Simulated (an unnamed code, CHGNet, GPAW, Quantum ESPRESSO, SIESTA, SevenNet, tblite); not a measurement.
# Cu3Au-type CuAu3, size series (48 atoms) in SIESTA

Aim: run Cu3Au-type CuAu3, size series (48 atoms) in SIESTA and see how near its forces come to a plane-wave reference.

Main program and level: SIESTA 5.4.2; the method is named at each step.

In doubt: a PseudoDojo file used here is known to give poor structures and forces (steps 2, 3, 4), which bears on pressures, cells, forces and phonons.

## (1) The starting structure

The cell holds 48 atoms: 12 Cu and 36 Au. Cell: a = 7.960 Å, b = 7.960 Å, c = 11.940 Å, α = 90.0°, β = 90.0°, γ = 90.0°. It derives from CuAu3 (Cu3Au-type), repeated 2×2×3. Cu3Au-type CuAu3 (cell 3.98, 3.98, 3.98, 90, 90, 90), 2 x 2 x 3 conventional cells; every coordinate displaced by a Gaussian of 0.08 Å. Then every atom was moved at random, 0.05 Å r.m.s. a Cartesian component.

The yardstick, on the same geometry:

| Property | Result |
| --- | --- |
| method | Kohn-Sham DFT, PBE, SSSP efficiency 1.3.0 pseudopotentials, plane waves (Quantum ESPRESSO 7.5); sssp-pbe-1.3.0-efficiency, cutoffs 60/480 Ry, Γ point |
| r.m.s. force component | 1.048 eV/Å |
| longest force | 4.475 eV/Å |
| pressure | 12.23 GPa |
| time | 2.7 min on 4 MPI ranks of Arm Neoverse V1, shared host |
| CPU time | 11 min |

## (2) PBE, DZP, shift 0.01 Ry, mesh 500 Ry

Method: Kohn-Sham DFT, PBE, PseudoDojo 0.4.1 norm-conserving pseudopotentials (converted to PSML), numerical atomic orbitals (DZP), diagonalisation.

The .psml files are PseudoDojo norm-conserving potentials that we converted to this format, checked against plane waves on the same files for H, C, O, Si, Ge and Ca alone.

Input file input.fdf:

```
SystemLabel cell
NumberOfAtoms 48
NumberOfSpecies 2
%block ChemicalSpeciesLabel
  1 29 Cu
  2 79 Au
%endblock ChemicalSpeciesLabel
LatticeConstant 1.0 Ang
%block LatticeVectors
  7.96000 0.00000 0.00000
  0.00000 7.96000 0.00000
  0.00000 0.00000 11.94000
%endblock LatticeVectors
PAO.BasisSize DZP
PAO.EnergyShift 0.01 Ry
XC.Functional GGA
XC.Authors PBE
MeshCutoff 500 Ry
%block kgrid_Monkhorst_Pack
  1 0 0 0.0
  0 1 0 0.0
  0 0 1 0.0
%endblock kgrid_Monkhorst_Pack
SolutionMethod diagon
OccupationFunction FD
ElectronicTemperature 580 K
SCF.Mixer.Method Pulay
SCF.Mixer.Weight 0.05
SCF.Mixer.History 8
SCF.Mix Hamiltonian
MaxSCFIterations 300
SCF.DM.Tolerance 1e-04
SCF.H.Tolerance 1.0e-3 eV
WriteForces T
Write.HirshfeldPop T
Write.VoronoiPop T
Write.DM F
Write.H F
XML.Write F
AtomicCoordinatesFormat Fractional
%block AtomicCoordinatesAndAtomicSpecies
  0.02112 0.00150 0.00849 1
  0.01713 0.26668 0.15585 2
  0.24612 0.01883 0.17378 2
  0.25677 0.25366 0.99985 2
  0.98715 0.97805 0.32554 1
  0.00795 0.26147 0.50307 2
  0.29821 0.98550 0.50810 2
  0.24106 0.24375 0.33201 2
  0.00804 0.00365 0.66858 1
  0.99063 0.22549 0.82755 2
  0.25251 0.01331 0.82834 2
  0.25617 0.23994 0.66675 2
  0.99492 0.52370 0.00101 1
  0.98956 0.75920 0.16129 2
  0.25266 0.51472 0.15312 2
  0.24618 0.75651 0.99456 2
  0.00710 0.50939 0.34016 1
  0.00140 0.75470 0.48730 2
  0.25919 0.48475 0.49249 2
  0.24737 0.74724 0.34447 2
  0.99436 0.48875 0.66533 1
  0.99937 0.75114 0.83586 2
  0.27434 0.49527 0.82946 2
  0.23884 0.74869 0.66511 2
  0.49870 0.00120 0.99413 1
  0.49408 0.25303 0.16154 2
  0.76124 0.00688 0.17585 2
  0.74911 0.24574 0.00026 2
  0.50089 0.02312 0.33305 1
  0.50061 0.24320 0.50078 2
  0.74934 0.01193 0.50986 2
  0.75292 0.26600 0.32755 2
  0.50730 0.00379 0.66390 1
  0.51911 0.24781 0.84400 2
  0.72991 0.01000 0.83440 2
  0.74622 0.25760 0.65977 2
  0.52648 0.48484 0.00370 1
  0.49372 0.75973 0.17132 2
  0.76499 0.50563 0.17230 2
  0.77946 0.75618 0.98509 2
  0.50129 0.47658 0.33590 1
  0.50517 0.76289 0.50213 2
  0.73995 0.51165 0.49315 2
  0.75932 0.77664 0.34998 2
  0.48686 0.47974 0.67573 1
  0.50884 0.72863 0.83286 2
  0.76955 0.49333 0.85360 2
  0.75012 0.74248 0.67403 2
%endblock AtomicCoordinatesAndAtomicSpecies
```

Command:

```sh
OMP_NUM_THREADS=1 mpirun -np 2 siesta < input.fdf > output.txt
```

What it wrote:

```text
Version         : 5.4.2
reinit: System Name:
reinit: System Label: cell
initatom: Reading input for the pseudopotentials and atomic orbitals ----------
Species number:   1 Atomic number:   29 Label: Cu
Species number:   2 Atomic number:   79 Label: Au
Ground state valence configuration (from tables):   4s01  4p00  3d10  4f00
Ground state valence configuration (from tables):   6s01  6p00  5d10  5f00
---- Processing specs for species: Cu
GGA--PBE XC_GGA_X_PBE--XC_GGA_C_PBE pb
Semicore shell(s) with  8 electrons included in the valence for Cu
---- Processing specs for species: Au
GGA--PBE XC_GGA_X_PBE--XC_GGA_C_PBE pb
Semicore shell(s) with  8 electrons included in the valence for Au
Semicore shell(s): 3s 3p
Fallback to non-perturbative polarization scheme for Cu
Please see the manual if this is not desired in principle
Semicore shell(s): 5s 5p
Fallback to non-perturbative polarization scheme for Au
Please see the manual if this is not desired in principle
Cu pseudopotential only contains V_ls up to l=2 -- lmxkb reset.
Using PAO.SplitTailNorm
%block ChemicalSpeciesLabel
    1   29 Cu                      # Species index, atomic number, species label
    2   79 Au                      # Species index, atomic number, species label
%endblock ChemicalSpeciesLabel
%block PAO.Basis                 # Define Basis set
Cu                    5                    # Species label, number of l-shells
 n=3   0   1                         # n, l, Nzeta
   2.152
   1.000
 n=4   0   2                         # n, l, Nzeta
   6.292      4.520
   1.000      1.000
 n=3   1   1                         # n, l, Nzeta
   2.384
   1.000
 n=4   1   1                         # n, l, Nzeta
   6.292
   1.000
 n=3   2   2                         # n, l, Nzeta
   4.057      2.474
   1.000      1.000
Au                    5                    # Species label, number of l-shells
 n=5   0   1                         # n, l, Nzeta
[...]
n=6   0   2                         # n, l, Nzeta
   6.130      4.444
   1.000      1.000
 n=5   1   1                         # n, l, Nzeta
[...]
1.000
 n=6   1   1                         # n, l, Nzeta
   6.130
   1.000
 n=5   2   2                         # n, l, Nzeta
   4.668      3.122
   1.000      1.000
%endblock PAO.Basis
coor:   Atomic-coordinates input format  =     Fractional
siesta: System type = bulk
initatomlists: Number of atoms, orbitals, and projectors:     48   912  1116
siesta: ******************** Simulation parameters ****************************
Total number of electrons:   912.000000
Total ionic charge:   912.000000
 Kpoints in:            1 . Kpoints trimmed:            1
siesta: k-grid: Number of k-points = 1
siesta: k-points from Monkhorst-Pack grid
siesta: k-cutoff (effective) =     3.980 Ang
siesta: k-point supercell and displacements
siesta: k-grid:     1     0     0      0.000
siesta: k-grid:     0     1     0      0.000
siesta: k-grid:     0     0     1      0.000
                     ====================================
                        Single-point calculation
                     ====================================
outcell: Unit cell vectors (Ang):
        7.960000    0.000000    0.000000
        0.000000    7.960000    0.000000
        0.000000    0.000000   11.940000
outcell: Cell vector modules (Ang)   :    7.960000    7.960000   11.940000
outcell: Cell angles (23,13,12) (deg):     90.0000     90.0000     90.0000
outcell: Cell volume (Ang**3)        :    756.5375
Gamma-point calculation with interaction between periodic images
Gamma-point calculation with interaction between periodic images
Some features might not work optimally:
Some features might not work optimally:
e.g. DM initialization from atomic data
e.g. DM initialization from atomic data
new_DM -- step:     1
Initializing Density Matrix...
Attempting to read DM from file... Failed...
DM filled with atomic data:
InitMesh: MESH = 108 x 108 x 162 = 1889568
InitMesh: Mesh cutoff (required, used) =   500.000   508.772 Ry
stepf: Fermi-Dirac step function
        iscf     Eharris(eV)        E_KS(eV)     FreeEng(eV)     dDmax    Ef(eV) dHmax(eV)
   scf:    1  -204664.553513  -206249.100099  -206249.743358  3.550635  2.480930 60.037164
   scf:    2  -207126.797452  -206816.322966  -206816.862309  1.251224  0.889549 27.833003
   scf:    3  -206992.691779  -206931.509964  -206931.834427  0.438071  0.257497 11.929764
   scf:    4  -206988.006978  -206961.690701  -206961.985233  0.300169 -0.062212 10.431639
   scf:    5  -207056.780725  -207018.754586  -207019.038441  0.843435 -1.013509  4.230046
   scf:    6  -207028.145201  -207024.932477  -207025.238671  0.304493 -1.332634  2.564086
[...]
scf:   21  -207026.114694  -207026.114666  -207026.460390  0.000258 -1.486013  0.002155
   scf:   22  -207026.114709  -207026.114688  -207026.460393  0.000124 -1.485988  0.001160
   scf:   23  -207026.114688  -207026.114688  -207026.460393  0.000074 -1.486019  0.000786
SCF Convergence by DM+H criterion
max |DM_out - DM_in|         :     0.0000740962
max |H_out - H_in|      (eV) :     0.0007859714
SCF cycle converged after 23 iterations
Using DM_out to compute the final energy and forces
siesta: E_KS(eV) =          -207026.1147
siesta: E_KS - E_eggbox =   -207026.1147
siesta: Atomic forces (eV/Ang):
     1   -0.415942    0.384583   -0.501636
     2   -1.865746    0.160632    0.670967
     3    0.389984   -2.615972   -0.559144
     4   -0.162398    0.020380   -1.576742
     5    1.420680    1.611751    0.524165
     6   -0.836038   -0.915477   -0.394672
[...]
46   -0.347113    1.026303    0.303483
    47   -0.289691   -0.413765   -2.912483
    48    0.463485   -0.249556   -0.768072
----------------------------------------
   Tot   -0.008062    0.006760   -0.015966
----------------------------------------
   Max    4.604856
   Res    1.240554    sqrt( Sum f_i^2 / 3N )
----------------------------------------
   Max    4.604856    constrained
Stress tensor Voigt[x,y,z,yz,xz,xy] (kbar):     -120.41     -117.72     -101.70       -2.70        2.46        5.43
(Free)E + p*V (eV/cell)  -206972.9727
Target enthalpy (eV/cell)  -207026.4604
siesta: Program's energy decomposition (eV):
siesta: Ebs     =    -30845.490892
siesta: Eions   =    258766.806887
siesta: Ena     =     21266.773806
siesta: Ekin    =     70111.093815
siesta: Enl     =     -8500.508607
siesta: DEna    =      1934.575097
siesta: DUscf   =        80.915540
siesta: Ex      =    -31276.517817
siesta: Ec      =     -1875.639634
siesta: Exc     =    -33152.157451
siesta: Eharris =   -207026.114688
siesta: Etot    =   -207026.114688
siesta: FreeEng =   -207026.460393
siesta: Final energy (eV):
siesta:  Band Struct. =  -30845.490892
siesta:       Kinetic =   70111.093815
siesta:       Hartree =   45832.584952
siesta:         Exch. =  -31276.517817
siesta:         Corr. =   -1875.639634
siesta:   Exch.-corr. =  -33152.157451
siesta:  Ion-electron = -166399.109427
siesta:       Ion-ion = -123418.526577
siesta:         Total = -207026.114688
siesta:         Fermi =      -1.486019
siesta: Stress tensor (static) (eV/Ang**3):
siesta:    -0.075151    0.003389    0.001537
siesta:     0.003389   -0.073476   -0.001683
siesta:     0.001537   -0.001683   -0.063475
siesta: Cell volume =        756.537504 Ang**3
siesta: Pressure (static):
siesta:                Solid            Molecule  Units
siesta:           0.00077003          0.00053921  Ry/Bohr**3
siesta:           0.07070066          0.04950770  eV/Ang**3
siesta:         113.27495157         79.32008399  kBar
    Orbital volume contribution        =          26.517242 eV
    (Free)E + p_basis*V_orbitals       =     -206999.943151 eV
    (Free)Eharris+ p_basis*V_orbitals  =     -206999.943151 eV
Hirshfeld Atomic Populations:
Atom #   charge [q] valence [e]  Species
     1     0.091368   18.908632  Cu
     2    -0.017326   19.017326  Au
     3    -0.018593   19.018593  Au
     4    -0.045700   19.045700  Au
     5     0.094233   18.905767  Cu
     6    -0.030235   19.030235  Au
     7    -0.005052   19.005052  Au
     8    -0.049761   19.049761  Au
     9     0.091006   18.908994  Cu
[...]
13     0.090673   18.909327  Cu
[...]
17     0.091678   18.908322  Cu
[...]
21     0.094190   18.905810  Cu
[...]
--------------------
 Total    -0.000113
Voronoi Atomic Populations:
Atom #   charge [q] valence [e]  Species
[...]
37    -0.092572   19.092572  Cu
[...]
41    -0.091091   19.091091  Cu
[...]
45    -0.087019   19.087019  Cu
    46     0.033107   18.966893  Au
    47     0.052358   18.947642  Au
    48    -0.006440   19.006440  Au
--------------------
 Total    -0.000114
```

Banners, paths, timers and routine set-up lines are dropped from the logs unmarked, and long logs keep their key lines alone; longer cuts are marked.

Numbers from this run, and their distance from the reference:

```yaml
r_m_s_force_component: 1.241 eV/Å
r_m_s_difference_of_force_components: 197.8 meV/Å
longest_difference_of_force_vectors: 779.7 meV/Å
force_difference_over_r_m_s_force: 18.88 %
slope_of_forces_against_the_reference_s: 1.183
correlation_of_force_components: 0.9992
pressure: 11.33 GPa
pressure_difference: -0.9075 GPa
```

Length of the force difference by element (eV/Å):

```
element  atoms  mean  most
     Au     36  0.34  0.78
     Cu     12  0.20  0.35
```

Local excerpt of 9 atoms (numbers count through the whole input) about Cu13, picked at random; x, y, z are measured from there.

```
atom      x      y      z  distance (Å)  Hirshfeld charge (e)     Fx     Fy  Fz (eV/Å)
Cu13   0.00   0.00   0.00          0.00                  0.09   1.08  -1.25       0.26
Au47  -1.79  -0.24  -1.76          2.52                 -0.02  -0.29  -0.41      -2.91
Au40  -1.72   1.85  -0.19          2.53                 -0.04  -3.08   1.60       3.32
Au22   0.04   1.81  -1.97          2.68                 -0.02   2.20   0.28      -2.30
Au14  -0.04   1.87   1.91          2.68                 -0.02   1.38  -0.29       0.91
Au16   2.00   1.85  -0.08          2.73                 -0.05   1.03   0.38       0.02
Au15   2.05  -0.07   1.82          2.74                 -0.02   0.32   0.28       1.40
Au39  -1.83  -0.14   2.05          2.75                 -0.03  -1.01   0.91      -0.37
 Au2   0.18  -2.05   1.85          2.76                 -0.02  -1.87   0.16       0.67
```

Forces lie 19 % from the reference's.

## (3) PBE, DZP, shift 0.01 Ry, mesh 200 Ry

Method: Kohn-Sham DFT, PBE, PseudoDojo 0.4.1 norm-conserving pseudopotentials (converted to PSML), numerical atomic orbitals (DZP), diagonalisation.

input.fdf: that of step 2 with these lines changed.

```diff
@@ -17,3 +17,3 @@
 XC.Authors PBE
-MeshCutoff 500 Ry
+MeshCutoff 200 Ry
 %block kgrid_Monkhorst_Pack
```

What it wrote:

```text
Version         : 5.4.2
reinit: System Name:
reinit: System Label: cell
initatom: Reading input for the pseudopotentials and atomic orbitals ----------
Species number:   1 Atomic number:   29 Label: Cu
Species number:   2 Atomic number:   79 Label: Au
Ground state valence configuration (from tables):   4s01  4p00  3d10  4f00
[... lines left out ...]
        iscf     Eharris(eV)        E_KS(eV)     FreeEng(eV)     dDmax    Ef(eV) dHmax(eV)
[... lines left out ...]
SCF Convergence by DM+H criterion
[... lines left out ...]
SCF cycle converged after 23 iterations
[... lines left out ...]
   Max    4.594585
[... lines left out ...]
   Max    4.594585    constrained
Stress tensor Voigt[x,y,z,yz,xz,xy] (kbar):     -120.81     -118.09     -102.07       -2.49        2.59        5.60
[... lines left out ...]
siesta: FreeEng =   -207026.561290
[... lines left out ...]
siesta:         Fermi =      -1.486031
[... lines left out ...]
siesta:           0.07093912          0.04975468  eV/Ang**3
siesta:         113.65699577         79.71579071  kBar
    Orbital volume contribution        =          26.517242 eV
    (Free)E + p_basis*V_orbitals       =     -207000.044048 eV
    (Free)Eharris+ p_basis*V_orbitals  =     -207000.044048 eV
Hirshfeld Atomic Populations:
Atom #   charge [q] valence [e]  Species
     1     0.091347   18.908653  Cu
     2    -0.017328   19.017328  Au
     3    -0.018575   19.018575  Au
     4    -0.045685   19.045685  Au
     5     0.094211   18.905789  Cu
[...]
9     0.090976   18.909024  Cu
[...]
--------------------
 Total    -0.000109
Voronoi Atomic Populations:
Atom #   charge [q] valence [e]  Species
[...]
41    -0.094404   19.094404  Cu
[...]
45    -0.089597   19.089597  Cu
[...]
47     0.051436   18.948564  Au
    48    -0.005484   19.005484  Au
--------------------
 Total    -0.000103
```

Compared with the plane-wave run:

```yaml
r_m_s_force_component: 1.24 eV/Å
r_m_s_difference_of_force_components: 197.5 meV/Å
longest_difference_of_force_vectors: 772.8 meV/Å
force_difference_over_r_m_s_force: 18.85 %
slope_of_forces_against_the_reference_s: 1.182
correlation_of_force_components: 0.9992
pressure: 11.37 GPa
pressure_difference: -0.8693 GPa
energy_less_the_same_level_run_s: -2.102 meV/atom
r_m_s_force_difference_from_the_same_level_run: 7.586 meV/Å
```

Against the first run (19 %), the force difference from the reference is 19 %: the change moves forces by 7.6 meV/Å r.m.s., so most of the difference comes from elsewhere.

## (4) PBE, TZP, shift 0.01 Ry, mesh 500 Ry

Method: Kohn-Sham DFT, PBE, PseudoDojo 0.4.1 norm-conserving pseudopotentials (converted to PSML), numerical atomic orbitals (TZP), diagonalisation.

input.fdf: that of step 3 with these lines changed.

```diff
@@ -13,3 +13,3 @@
 %endblock LatticeVectors
-PAO.BasisSize DZP
+PAO.BasisSize TZP
 PAO.EnergyShift 0.01 Ry
@@ -17,3 +17,3 @@
 XC.Authors PBE
-MeshCutoff 200 Ry
+MeshCutoff 500 Ry
 %block kgrid_Monkhorst_Pack
```

Command:

```sh
OMP_NUM_THREADS=1 mpirun -np 4 siesta < input.fdf > output.txt
```

What it wrote:

```text
Version         : 5.4.2
reinit: System Name:
reinit: System Label: cell
initatom: Reading input for the pseudopotentials and atomic orbitals ----------
Species number:   1 Atomic number:   29 Label: Cu
Species number:   2 Atomic number:   79 Label: Au
Ground state valence configuration (from tables):   4s01  4p00  3d10  4f00
[... lines left out ...]
        iscf     Eharris(eV)        E_KS(eV)     FreeEng(eV)     dDmax    Ef(eV) dHmax(eV)
[... lines left out ...]
SCF Convergence by DM+H criterion
[... lines left out ...]
SCF cycle converged after 24 iterations
[... lines left out ...]
   Max    4.484299
[... lines left out ...]
   Max    4.484299    constrained
Stress tensor Voigt[x,y,z,yz,xz,xy] (kbar):     -109.00     -105.76      -91.25       -2.78        1.84        5.12
[... lines left out ...]
siesta: FreeEng =   -207030.655179
[... lines left out ...]
siesta:         Fermi =      -1.491948
[... lines left out ...]
siesta:           0.06366480          0.04217544  eV/Ang**3
siesta:         102.00224783         67.57250728  kBar
    Orbital volume contribution        =          32.709005 eV
    (Free)E + p_basis*V_orbitals       =     -206997.946174 eV
    (Free)Eharris+ p_basis*V_orbitals  =     -206997.946170 eV
Hirshfeld Atomic Populations:
Atom #   charge [q] valence [e]  Species
     1     0.092593   18.907407  Cu
     2    -0.017797   19.017797  Au
     3    -0.019185   19.019185  Au
     4    -0.045424   19.045424  Au
     5     0.095104   18.904896  Cu
[...]
9     0.091675   18.908325  Cu
[...]
--------------------
 Total    -0.000118
Voronoi Atomic Populations:
Atom #   charge [q] valence [e]  Species
[...]
41    -0.084673   19.084673  Cu
[...]
45    -0.080589   19.080589  Cu
[...]
47     0.050856   18.949144  Au
    48    -0.009338   19.009338  Au
--------------------
 Total    -0.000118
```

Numbers from this run, and their distance from the reference:

```yaml
r_m_s_force_component: 1.208 eV/Å
r_m_s_difference_of_force_components: 167.6 meV/Å
longest_difference_of_force_vectors: 644.7 meV/Å
force_difference_over_r_m_s_force: 15.99 %
slope_of_forces_against_the_reference_s: 1.152
correlation_of_force_components: 0.999
pressure: 10.2 GPa
pressure_difference: -2.035 GPa
```

Against the first run (19 %), the force difference from the reference is 16 %, with 1200 basis functions against 912: the larger basis brings the forces nearer, though not the pressure.

The run ends at a pressure of 10.20 GPa, with forces up to 5.1 eV/Å.

[end of part 1 of 2]

[Also dropped from logs without a mark: logging warnings of Python, and SIESTA's first energy breakdown and zero terms.]

[Logs are printed without paths, hosts, clocks, repeated set-up lines and the standing remarks that a program may print on its own settings, such as how far it seeks lower states.]

[Hosts, paths, dates, database ids (printed as entryN), source tags and the programs' standing remarks are cut or masked in the printed files.]
